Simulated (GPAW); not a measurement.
Records of electronic-structure calculations.

**How KMgF3 absorbs and reflects light**

It takes space group Pm-3m (No. 221, cubic). The conventional cell has a = 3.986 Å, b = 3.986 Å, c = 3.986 Å, α = 90.00°, β = 90.00°, γ = 90.00°. Nearest to K lie 12 F at 2.82 Å. Mg has 6 F at 1.99 Å nearest. Nearest to F lie 2 Mg at 1.99 Å and 4 K at 2.82 Å. Farther neighbours and most contacts between anions are not listed.

```xyz
5
Lattice="3.9859 0.0000 0.0000 0.0000 3.9859 0.0000 0.0000 0.0000 3.9859" Properties=species:S:1:pos:R:3 pbc="T T T"
K     1.9929    1.9929    1.9929
Mg    0.0000    0.0000    0.0000
F     0.0000    0.0000    1.9929
F     0.0000    1.9929    0.0000
F     1.9929    0.0000    0.0000
```

```
method                                                                                           : DFT, LDA, plane-wave PAW (GPAW data sets), scalar-relativistic, RPA, optical limit (and 2 further levels or steps)
program                                                                                          : GPAW 26.7.0
settings of one run                                                                              : response mesh 8×8×8, line width 0.1 eV, local field cutoff 50 eV, cutoff 500 eV, RPA kernel
cost                                                                                             : 3 runs, 75 s in all on 1 thread of Arm Neoverse V2, shared host (the runs of this entry)
notes                                                                                            : In this version of GPAW the matrix elements of the optical limit are incomplete, which can lower ε − 1 by up to a tenth where first-row anions or d states rule, and shift it by more in d metals. Excitons and phonon-assisted transitions are missing; LDA gaps are as a rule too small, which pulls the onset down and ε∞ up. Distinct maxima of Im ε, read by a parabola through the highest points, lie at 10.82 eV (2.3), 11.21 eV (2.5), 17.48 eV (1.5) and 18.94 eV (1.8).
electronic dielectric constant ε∞, mean over x, y and z (by symmetry where fewer were run) (RPA) : 2.02
main peak of Im epsilon, first axis                                                              : 11.2 eV
```

At this level (LDA, RPA) KMgF3 has ε∞ = 2.02 and n = 1.42 at 1550 nm, and Im ε peaks at 11.2 eV. On the mesh the gap is 6.97 eV and the least direct gap 7.29 eV, so on this mesh the band edges lie at different points.

[Machine, clock and banner lines and Python warnings are left out of the logs.]

[Logs are printed without paths, hosts, clocks, repeated set-up lines and the standing remarks that a program may print on its own settings, such as how far it seeks lower states.]

[Hosts, paths, dates, database ids (printed as entryN), source tags and the programs' standing remarks are cut or masked in the printed files.]
